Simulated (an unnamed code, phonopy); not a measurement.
## TlBr: optical frequency at Gamma without the LO-TO term against V/V0, fitted and tested on a withheld row

System: TlBr, 1 Tl and 1 Br in the cell, space group Fm-3m. Cell as run: a = 4.541, b = 4.541, c = 4.541 Å, angles 60.0, 60.0, 60.0°, 2 atoms. From the study “TlBr (Fm-3m): a volume series of phonon spectra”.

Method: DFT LDA, scalar-relativistic, plane waves, PAW (unnamed code). Settings shared by all rows: cutoff 420 eV.

The table, with one value held back:

| V/V0 | optical frequency at Gamma without the LO-TO term (cm⁻¹) |
| --- | --- |
| 0.97 | 74.34 |
| 0.985 | 70.92 |
| 1 | 67.52 |
| 1.015 | 64.13 |
| 1.03 | 60.75 |
| 1.05 | ? |

**Question.** Fit the rows given and predict the optical frequency at Gamma without the LO-TO term at V/V0 = 1.05.

**Law.** A mode with a constant Grüneisen parameter γ obeys ln ω = const − γ ln V, a straight line in u = ln(V/1.015). In symbols, ln ω = c0 + c1 u, with optical frequency at Gamma without the LO-TO term in cm⁻¹.

**Fit.** Least squares on 5 rows: the means are -0.0151138 for u and 4.21006 for ln ω; the sums about the means are Sxx = 0.00225132 and Sxy = -0.00756456. So c1 = Sxy/Sxx = -3.3601 and c0 = 4.21006 − c1 × (-0.0151138) = 4.1593.

| V/V0 | u | ln ω | computed | fit | computed − fit |
| --- | --- | --- | --- | --- | --- |
| 0.97 | -0.045348 | 4.3086 | 74.34 | 74.565 | -0.225 |
| 0.985 | -0.030002 | 4.2616 | 70.92 | 70.818 | 0.102 |
| 1 | -0.014889 | 4.2124 | 67.52 | 67.311 | 0.209 |
| 1.015 | 0 | 4.1609 | 64.13 | 64.027 | 0.103 |
| 1.03 | 0.01467 | 4.1068 | 60.75 | 60.947 | -0.197 |

The slope gives γ = −c1 = 3.36: the frequency falls as the cell expands.

**Prediction.** At V/V0 = 1.05, u = 0.033902, the fit gives ln ω = 4.0454, so the law predicts 57.133 cm⁻¹. The computed value is 56.23 cm⁻¹, 0.903 below the prediction (1.6 % of it). The row lies beyond the fitted rows, so this is an extrapolation.

So the prediction fails: the law follows the fitted rows but not this one.

Measured cost of this study's runs, whether or not they are used above (unnamed code, LDA, TlBr, 2 atoms, cutoff 420 eV), all on 2 threads of Arm Neoverse V1, shared host:

| run | k-mesh | q-mesh | runs | wall time |
| --- | --- | --- | --- | --- |
| SCF | 6×6×6 | – | 1 | 1.2 s |
| cell relaxation | 8×8×8 | – | 3 | 2 to 5.5 s each |
| DFPT phonons | 8×8×8 | 4×4×4 | 6 | 3.3 to 3.7 min each |
| SCF | 8×8×8 | – | 5 | 0.87 to 0.98 s each |

[Hosts, paths, dates, database ids (printed as entryN), source tags and the programs' standing remarks are cut or masked in the printed files.]

[A step with changed settings may run another functional than the one named; its input shows which.]
